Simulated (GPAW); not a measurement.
## MgSe (F-43m): the Mg K absorption edge

Aim: the near-edge shape at the Mg K edge of MgSe (F-43m), and what the core hole does to it.

Method: X-ray absorption from dipole matrix elements to empty bands, plane-wave PAW LDA, in GPAW 26.7.0.

Report form: the programs' logs are mostly left out.

**1. Set-up**

It takes space group F-43m (No. 216, cubic). Conventional cell: a = 5.938 Å, b = 5.938 Å, c = 5.938 Å, α = 90.00°, β = 90.00°, γ = 90.00°. Se has 4 Mg at 2.57 Å nearest. Nearest to Mg lie 4 Se at 2.57 Å. Farther neighbours and most contacts between anions are not listed.

Structure file:

```xyz
2
Lattice="0.0000 2.9689 2.9689 2.9689 0.0000 2.9689 2.9689 2.9689 0.0000" Properties=species:S:1:pos:R:3 pbc="T T T"
Se    4.4534    4.4534    4.4534
Mg    0.0000    0.0000    0.0000
```

**2. The field without a hole**

A plain self-consistent run shows whether there is a gap, which decides the set-up of the core-hole run.

The input, scf.py:

```python
import numpy as np
from ase import Atoms
from ase.parallel import parprint, paropen
from gpaw import GPAW, PW, FermiDirac, Mixer, MixerDif, setup_paths
from gpaw.test import gen
setup_paths.insert(0, '.')
gen('Mg', name='nch1s', xcname='LDA', corehole=(1, 0, 0), write_xml=True)
from gpaw.mpi import world
world.barrier()

atoms = Atoms('SeMg',
    cell=[[0, 2.96892769, 2.96892769],
     [2.96892769, 0, 2.96892769],
     [2.96892769, 2.96892769, 0]],
    scaled_positions=[[0.75, 0.75, 0.75],
     [0, 0, 0]],
    pbc=True)
atoms.calc = calc = GPAW(legacy_gpaw=True, mode=PW(430, force_complex_dtype=True), xc='LDA', setups={1: 'nch1s'},
    kpts={'size': (7, 7, 7), 'gamma': True}, occupations=FermiDirac(0.05),
    charge=0, mixer=Mixer(0.1, 5, 50), maxiter=150,
    convergence={'density': 0.0001, 'eigenstates': 1e-6}, txt='scf.txt')
energy = atoms.get_potential_energy() + calc.get_reference_energy()
ef = calc.get_fermi_level()
out = dict(energy=energy, fermi=ef, forces=atoms.get_forces().tolist())
parprint(f'all-electron energy {energy:.4f} eV, Fermi level {ef:.4f} eV')
ev = np.array([[calc.get_eigenvalues(k, s) for k in range(len(calc.get_ibz_k_points()))] for s in range(calc.get_number_of_spins())])
out['homo'], out['lumo'], out['counts'] = ev[ev < ef].max(), ev[ev > ef].min(), sorted(set((ev < ef).sum((0, 2)).tolist()))
out['filled'] = (ev[:, 0] < ef).sum(1).tolist()
import json
with paropen('out.json', 'w') as f:
    json.dump(out, f)
```

Launch:

```sh
$ OMP_NUM_THREADS=1 mpirun -n 4 gpaw python scf.py
```

Elapsed: 3.4 s, on 4 MPI ranks of AMD EPYC 9R14 (Zen 4), shared host; peak memory 0.17 GiB.

The mesh shows a gap of 2.41 eV, so the hole is first treated in a charged cell, without the excited electron.

**3. Spectrum without a core hole, Mg atom 2**

Without a hole the spectrum is the empty density of states of the right symmetry on the absorber, weighted by matrix elements. It needs only the small cell and serves as the baseline. The data set with a hole of occupation 0 only carries the core orbital.

The absorber has 4 Se at 2.57 Å (tetrahedral, site symmetry -43m).

The input, xas.py:

```python
import numpy as np
from ase import Atoms
from ase.parallel import parprint, paropen
from gpaw import GPAW, PW, FermiDirac, Mixer, MixerDif, setup_paths
from gpaw.test import gen
setup_paths.insert(0, '.')
gen('Mg', name='nch1s', xcname='LDA', corehole=(1, 0, 0), write_xml=True)
from gpaw.mpi import world
world.barrier()

atoms = Atoms('SeMg',
    cell=[[0, 2.96892769, 2.96892769],
     [2.96892769, 0, 2.96892769],
     [2.96892769, 2.96892769, 0]],
    scaled_positions=[[0.75, 0.75, 0.75],
     [0, 0, 0]],
    pbc=True)
atoms.calc = calc = GPAW(legacy_gpaw=True, mode=PW(430, force_complex_dtype=True), xc='LDA', setups={1: 'nch1s'},
    kpts={'size': (7, 7, 7), 'gamma': True}, occupations=FermiDirac(0.02),
    charge=0, mixer=Mixer(0.1, 5, 50), maxiter=150,
    convergence={'density': 0.0001, 'eigenstates': 1e-6}, txt='scf.txt')
energy = atoms.get_potential_energy() + calc.get_reference_energy()
ef = calc.get_fermi_level()
out = dict(energy=energy, fermi=ef, forces=atoms.get_forces().tolist())
parprint(f'all-electron energy {energy:.4f} eV, Fermi level {ef:.4f} eV')
ev = np.array([[calc.get_eigenvalues(k, s) for k in range(len(calc.get_ibz_k_points()))] for s in range(calc.get_number_of_spins())])
out['homo'], out['lumo'], out['counts'] = ev[ev < ef].max(), ev[ev > ef].min(), sorted(set((ev < ef).sum((0, 2)).tolist()))
out['filled'] = (ev[:, 0] < ef).sum(1).tolist()

from ase.units import Ha
from gpaw.xas import dipole_matrix_elements
nb = int(calc.get_number_of_electrons() / 2) + 34
top = nb
nscf = calc.fixed_density(kpts={'size': (7, 7, 7), 'gamma': True},
    convergence={'eigenstates': 1.0}, txt='nscf.txt')
nscf.diagonalize_full_hamiltonian(nbands=nb)
cell = atoms.cell.array
ops = [cell.T @ U.T @ np.linalg.inv(cell.T) for U in nscf.wfs.kd.symmetry.op_scc]
filled = [8]  # bands filled in the ground state, by spin
E = np.arange(-25, 34, 0.1)
fwhm = np.interp(E, [4, 25], [0.9, 3.5])
Y, X, zero, highest = 0, 0, 1e9, 1e9
for spin in range(nscf.get_number_of_spins()):
    wfs = nscf.wfs
    mine = wfs.bd.get_slice()  # this rank's bands
    A = dipole_matrix_elements(wfs.setups[1])
    eps = np.zeros((wfs.kd.nibzkpts, nb))
    d = np.zeros((3, A.shape[1], wfs.kd.nibzkpts, nb), complex)
    for kpt in wfs.kpt_u:
        if kpt.s == spin and 1 in kpt.P_ani:
            eps[kpt.k, mine] = kpt.eps_n * Ha
            d[:, :, kpt.k, mine] = (kpt.weight * wfs.nspins / 2) ** 0.5 * np.inner(A, kpt.P_ani[1])
    world.sum(eps)
    world.sum(d)
    T = np.einsum('amkn,bmkn->abkn', d, d.conj()).real
    T = sum(np.einsum('ai,ijkn,bj->abkn', R, T, R) for R in ops) / len(ops)
    empty = np.ones_like(eps, bool) & (np.arange(nb) >= filled[spin])
    zero, highest = min(zero, eps[empty].min()), min(highest, eps[:, top - 1].min())
    lines = [(eps, T, empty)] if spin == 0 else lines + [(eps, T, empty)]
for eps, T, empty in lines:
    f = np.einsum('aakn->akn', T).reshape(3, -1)
    x = eps.ravel() - zero
    w = np.interp(x, E, fwhm) / 2.35482
    g = np.exp(-0.5 * ((E[:, None] - x) / w) ** 2) / (w * (2 * np.pi) ** 0.5)
    Y = Y + (f * empty.ravel()) @ g.T
    X = X + (f * ~empty.ravel()) @ g.T
out.update(E=E.round(2).tolist(), xas=Y.tolist(), xes=X.tolist(), zero=zero, valid=highest - zero, nk=len(eps), nb=nb)
for i in range(0, len(E), 10):
    parprint(f'{E[i]:7.2f}', *(f'{v:10.3e}' for v in Y[:, i]))
import json
with paropen('out.json', 'w') as f:
    json.dump(out, f)
```

Launch:

```sh
$ OMP_NUM_THREADS=1 mpirun -n 4 gpaw python xas.py
```

Elapsed: 9.2 s, on 4 MPI ranks; peak memory 0.3 GiB.

The Mg K spectrum, Mg atom 2, no core hole (energy from the lowest empty level; intensity scaled to a mean of 1 over the first 20 eV):

```tsv
E (eV)	intensity
-2.0	0.00
-1.0	0.00
0.0	0.00
1.0	0.12
2.0	0.61
3.0	0.51
4.0	0.99
5.0	2.09
6.0	1.29
7.0	1.01
8.0	1.39
9.0	1.05
10.0	0.75
11.0	1.08
12.0	1.57
13.0	1.13
14.0	0.85
15.0	1.00
16.0	1.04
17.0	0.99
18.0	1.02
19.0	1.01
20.0	0.92
21.0	0.87
22.0	0.88
23.0	0.86
24.0	0.80
25.0	0.72
26.0	0.67
27.0	0.66
28.0	0.69
29.0	0.75
30.0	0.80
31.0	0.80
32.0	0.76
```

Main maxima below 24 eV (height): 2.2 eV (0.64), 5.1 eV (2.10), 8.1 eV (1.39), 12.0 eV (1.57), 15.7 eV (1.05) and 18.5 eV (1.03). A K edge sees empty p states on the absorber.

The same matrix elements for filled bands give the Mg K emission of Mg atom 2 (ground-state approximation; energy from the lowest empty level, largest value 1):

```tsv
E (eV)	emission
-24.00	0.00
-23.25	0.00
-22.50	0.00
-21.75	0.00
-21.00	0.00
-20.25	0.00
-19.50	0.00
-18.75	0.00
-18.00	0.00
-17.25	0.00
-16.50	0.00
-15.75	0.00
-15.00	0.00
-14.25	0.03
-13.50	0.19
-12.75	0.04
-12.00	0.00
-11.25	0.00
-10.50	0.00
-9.75	0.00
-9.00	0.00
-8.25	0.00
-7.50	0.00
-6.75	0.00
-6.00	0.04
-5.25	0.22
-4.50	0.32
-3.75	0.80
-3.00	0.90
-2.25	0.18
-1.50	0.00
-0.75	0.00
0.00	0.00
0.75	0.00
1.50	0.00
2.25	0.00
3.00	0.00
```

Emission maxima: -13.4 eV (0.20) and -3.2 eV (1.00).

**4. Reference energy of the supercell**

The photon energy needs a difference of total energies, so the cell and mesh of the coming hole run are first run without a hole.

scf.py, as its differences from that of step 2:

```diff
@@ -10,11 +10,17 @@
 
-atoms = Atoms('SeMg',
-    cell=[[0, 2.96892769, 2.96892769],
-     [2.96892769, 0, 2.96892769],
-     [2.96892769, 2.96892769, 0]],
+atoms = Atoms('Se4Mg4',
+    cell=[[0, 0, 5.93785539],
+     [5.93785539, 0, 0],
+     [0, 5.93785539, 0]],
     scaled_positions=[[0.75, 0.75, 0.75],
-     [0, 0, 0]],
+     [0.75, 0.25, 0.25],
+     [0.25, 0.25, 0.75],
+     [0.25, 0.75, 0.25],
+     [0, 0, 0],
+     [0, 0.5, 0.5],
+     [0.5, 0.5, 0],
+     [0.5, 0, 0.5]],
     pbc=True)
-atoms.calc = calc = GPAW(legacy_gpaw=True, mode=PW(430, force_complex_dtype=True), xc='LDA', setups={1: 'nch1s'},
-    kpts={'size': (7, 7, 7), 'gamma': True}, occupations=FermiDirac(0.05),
+atoms.calc = calc = GPAW(legacy_gpaw=True, mode=PW(430, force_complex_dtype=True), xc='LDA', setups={4: 'nch1s'},
+    kpts={'size': (3, 3, 3), 'gamma': True}, occupations=FermiDirac(0.02),
     charge=0, mixer=Mixer(0.1, 5, 50), maxiter=150,
```

Launch:

```sh
$ OMP_NUM_THREADS=1 mpirun -n 4 gpaw python scf.py
```

Wall time 5.5 s (4 MPI ranks); peak memory 0.23 GiB; 21 s of CPU time.

Reference energy: -285811.556 eV with the cores included.

**5. Spectrum with FCH, Mg atom 2**

The holes are 5.9 Å apart. In GPAW the data set carries the hole's charge, so charge=0 means a charged cell and charge=-1 a neutral one. The excited electron is left out and a uniform background balances the charge. After the field has converged, empty bands are computed with the density fixed and the dipole matrix elements are summed.

xas.py, as its differences from that of step 3:

```diff
@@ -6,3 +6,3 @@
 setup_paths.insert(0, '.')
-gen('Mg', name='nch1s', xcname='LDA', corehole=(1, 0, 0), write_xml=True)
+gen('Mg', name='fch1s', xcname='LDA', corehole=(1, 0, 1), write_xml=True)
 from gpaw.mpi import world
@@ -10,11 +10,17 @@
 
-atoms = Atoms('SeMg',
-    cell=[[0, 2.96892769, 2.96892769],
-     [2.96892769, 0, 2.96892769],
-     [2.96892769, 2.96892769, 0]],
+atoms = Atoms('Se4Mg4',
+    cell=[[0, 0, 5.93785539],
+     [5.93785539, 0, 0],
+     [0, 5.93785539, 0]],
     scaled_positions=[[0.75, 0.75, 0.75],
-     [0, 0, 0]],
+     [0.75, 0.25, 0.25],
+     [0.25, 0.25, 0.75],
+     [0.25, 0.75, 0.25],
+     [0, 0, 0],
+     [0, 0.5, 0.5],
+     [0.5, 0.5, 0],
+     [0.5, 0, 0.5]],
     pbc=True)
-atoms.calc = calc = GPAW(legacy_gpaw=True, mode=PW(430, force_complex_dtype=True), xc='LDA', setups={1: 'nch1s'},
-    kpts={'size': (7, 7, 7), 'gamma': True}, occupations=FermiDirac(0.02),
+atoms.calc = calc = GPAW(legacy_gpaw=True, mode=PW(430, force_complex_dtype=True), xc='LDA', setups={4: 'fch1s'},
+    kpts={'size': (3, 3, 3), 'gamma': True}, occupations=FermiDirac(0.02),
     charge=0, mixer=Mixer(0.1, 5, 50), maxiter=150,
@@ -31,11 +37,10 @@
 from gpaw.xas import dipole_matrix_elements
-nb = int(calc.get_number_of_electrons() / 2) + 34
-top = nb
-nscf = calc.fixed_density(kpts={'size': (7, 7, 7), 'gamma': True},
-    convergence={'eigenstates': 1.0}, txt='nscf.txt')
-nscf.diagonalize_full_hamiltonian(nbands=nb)
+nb = int(calc.get_number_of_electrons() / 2) + 127
+top, nb = nb, nb + 8 + nb // 12
+nscf = calc.fixed_density(kpts={'size': (4, 4, 4), 'gamma': True}, nbands=nb,
+    convergence={'bands': top, 'eigenstates': 5e-3}, maxiter=60, txt='nscf.txt')
 cell = atoms.cell.array
 ops = [cell.T @ U.T @ np.linalg.inv(cell.T) for U in nscf.wfs.kd.symmetry.op_scc]
-filled = [8]  # bands filled in the ground state, by spin
-E = np.arange(-25, 34, 0.1)
+filled = [32]  # bands filled in the ground state, by spin
+E = np.arange(-6, 34, 0.1)
 fwhm = np.interp(E, [4, 25], [0.9, 3.5])
@@ -45,3 +50,3 @@
     mine = wfs.bd.get_slice()  # this rank's bands
-    A = dipole_matrix_elements(wfs.setups[1])
+    A = dipole_matrix_elements(wfs.setups[4])
     eps = np.zeros((wfs.kd.nibzkpts, nb))
@@ -49,5 +54,5 @@
     for kpt in wfs.kpt_u:
-        if kpt.s == spin and 1 in kpt.P_ani:
+        if kpt.s == spin and 4 in kpt.P_ani:
             eps[kpt.k, mine] = kpt.eps_n * Ha
-            d[:, :, kpt.k, mine] = (kpt.weight * wfs.nspins / 2) ** 0.5 * np.inner(A, kpt.P_ani[1])
+            d[:, :, kpt.k, mine] = (kpt.weight * wfs.nspins / 2) ** 0.5 * np.inner(A, kpt.P_ani[4])
     world.sum(eps)
```

Launch:

```sh
$ OMP_NUM_THREADS=1 mpirun -n 4 gpaw python xas.py
```

Run time: 22 s. Hardware: 4 MPI ranks; peak memory 0.29 GiB; 86 s of CPU time.

The Mg K spectrum, Mg atom 2, full core hole (charged cell) (energy from the lowest empty level; intensity scaled to a mean of 1 over the first 20 eV):

```tsv
E (eV)	intensity
-2.0	0.00
-1.4	0.00
-0.8	0.00
-0.2	0.00
0.4	0.03
1.0	0.25
1.6	0.58
2.2	1.47
2.8	1.77
3.4	1.61
4.0	2.21
4.6	2.78
5.2	2.03
5.8	0.83
6.4	0.82
7.0	1.01
7.6	1.01
8.2	0.93
8.8	0.84
9.4	0.80
10.0	0.86
10.6	0.98
11.2	1.07
11.8	1.06
12.4	1.00
13.0	0.88
13.6	0.72
14.2	0.64
14.8	0.68
15.4	0.76
16.0	0.83
16.6	0.84
17.2	0.81
17.8	0.78
18.4	0.76
19.0	0.75
19.6	0.73
20.2	0.69
20.8	0.66
21.4	0.65
22.0	0.66
22.6	0.67
23.2	0.65
23.8	0.62
24.4	0.58
25.0	0.56
25.6	0.55
26.2	0.56
26.8	0.57
27.4	0.59
28.0	0.61
28.6	0.63
29.2	0.65
29.8	0.66
30.4	0.66
31.0	0.65
31.6	0.65
```

Main maxima below 24 eV (height): 2.6 eV (1.83), 4.7 eV (2.82), 7.3 eV (1.03), 11.4 eV (1.08) and 16.4 eV (0.84). 

The hole costs E(hole) − E(ground) = 1304.54 eV, and the lowest empty level of the hole cell on the spectrum's mesh lies at 3.75 eV, which puts the zero at 1308.28 eV. One term is added: -12.89 eV, since the hole is spin-paired here and a spin-polarised one costs that much less in the free atom (computed apart). The photon energy is then 1295.39 eV. The tabulated edge of the element is 1303 eV. The functional and the charged cell's background leave an error in such absolute values: in the free atom LDA prices this hole 6.5 eV below PBE (computed apart), and PBE is itself good to a few eV.

**6. What the core hole does**

Both curves are counted from their own zero, so only the shift of weight within the empty states shows.

```tsv
E (eV)	no hole	FCH
-2.0	0.00	0.00
-1.0	0.00	0.00
0.0	0.00	0.00
1.0	0.12	0.25
2.0	0.61	1.11
3.0	0.51	1.67
4.0	0.99	2.21
5.0	2.09	2.53
6.0	1.29	0.75
7.0	1.01	1.01
8.0	1.39	0.96
9.0	1.05	0.81
10.0	0.75	0.86
11.0	1.08	1.05
12.0	1.57	1.05
13.0	1.13	0.88
14.0	0.85	0.65
15.0	1.00	0.71
16.0	1.04	0.83
17.0	0.99	0.82
18.0	1.02	0.77
19.0	1.01	0.75
20.0	0.92	0.70
21.0	0.87	0.66
22.0	0.88	0.66
23.0	0.86	0.66
24.0	0.80	0.60
25.0	0.72	0.56
26.0	0.67	0.55
27.0	0.66	0.58
28.0	0.69	0.61
29.0	0.75	0.64
30.0	0.80	0.66
31.0	0.80	0.65
```

With each curve scaled to its own mean, the area from −2 to 6 eV with the hole is 8.1 against 5.0, and the centre of weight from −1 to 20 eV moves by -1.6 eV: the hole pulls the absorber's empty states down.

**7. Summary of results**

| Quantity | Value |
| --- | --- |
| absorber and edge | Mg K, atom 2 of the ground-state input (counted from 1) |
| surroundings | 4 Se at 2.57 Å (tetrahedral, site symmetry -43m) |
| highest intensity below 16 eV | 4.7 eV above the zero, height 2.82 |
| photon energy of the zero, with the added terms | 1295.4 eV (raw 1308.3 eV; LDA puts this hole about 6 eV below PBE, itself good to a few eV) |

In words: The Mg K edge of atom 2, with 4 Se at 2.57 Å (tetrahedral, site symmetry -43m), has its highest intensity of the first 16 eV at 4.7 eV above the zero, near 1300 eV in photon energy (LDA puts this hole about 6 eV below PBE, itself good to a few eV), 2.8 times the mean level of the first 20 eV (Gaussian full width 0.9 eV up to 4 eV, rising linearly to 3.5 eV at 25 eV). With each curve scaled to its own mean, the area from −2 to 6 eV with the hole is 8.1 against 5.0, and the centre of weight from −1 to 20 eV moves by -1.6 eV: the hole pulls the absorber's empty states down. The holes are only 5.9 Å apart, so the shape is probably not converged with cell size; no larger cell was run here. The mesh is coarse (0.26 Å⁻¹ between points), so small maxima may be mesh ripples. The structure is a computed Materials Project entry and may be a hypothetical form.

[Logs are printed without paths, hosts, clocks, repeated set-up lines and the standing remarks that a program may print on its own settings, such as how far it seeks lower states.]

[Hosts, paths, dates, database ids (printed as entryN), source tags and the programs' standing remarks are cut or masked in the printed files.]

[Lists of maxima count a maximum above −3 eV only where it reaches 4 % of the highest in the window and stands out from its surroundings by 2 % of it (1.5 % where it reaches 55 %); shoulders and weaker maxima are passed over, and of the rest the first, up to two pre-edge ones and the few strongest are named.]
